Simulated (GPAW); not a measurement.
```cif
data_zns
_symmetry_space_group_name_H-M 'F-43m'
_symmetry_Int_Tables_number 216
_cell_length_a 5.4040
_cell_length_b 5.4040
_cell_length_c 5.4040
_cell_angle_alpha 90.000
_cell_angle_beta 90.000
_cell_angle_gamma 90.000
_cell_volume 157.81
loop_
_atom_site_label
_atom_site_type_symbol
_atom_site_symmetry_multiplicity
_atom_site_Wyckoff_symbol
_atom_site_fract_x
_atom_site_fract_y
_atom_site_fract_z
_atom_site_occupancy
Zn1 Zn 4 c 0.25000 0.25000 0.25000 1
S1 S 4 a 0.00000 0.00000 0.00000 1
_calc_subject 'ZnS: optical spectrum from first principles'
_calc_method 'DFT, PBE, plane-wave PAW (GPAW data sets), scalar-relativistic, RPA, optical limit (and 1 further level or step)'
_calc_program 'GPAW 26.7.0'
_calc_settings_of_one_run 'response mesh 11×11×11, line width 0.12 eV, local field cutoff 50 eV, cutoff 550 eV, RPA kernel'
_calc_cost '2 runs, 2.2 min in all on 1 thread of Arm Neoverse V1, shared host (the runs of this entry)'
_calc_notes 'The database entry behind the starting cell differs from later determinations by our own check (about 0.1 % short). In this version of GPAW the matrix elements of the optical limit are incomplete, which can lower ε − 1 by up to a tenth where first-row anions or d states rule, and shift it by more in d metals. Excitons and phonon-assisted transitions are missing; PBE gaps are as a rule too small, which pulls the onset down and ε∞ up. Distinct maxima of Im ε, read by a parabola through the highest points, lie at 4.69 eV (7.0), 5.94 eV (11), 6.42 eV (10) and 8.00 eV (6.7).'
_calc_electronic_dielectric_constant_eps_infinity_mean_over_x_y_and_z_by_symmetry_where_fewer_were_run_rpa '5.64'
_calc_main_peak_of_im_epsilon_first_axis '5.94 eV'
```

[Machine, clock and banner lines and Python warnings are left out of the logs.]

[Logs are printed without paths, hosts, clocks, repeated set-up lines and the standing remarks that a program may print on its own settings, such as how far it seeks lower states.]

[Hosts, paths, dates, database ids (printed as entryN), source tags and the programs' standing remarks are cut or masked in the printed files.]
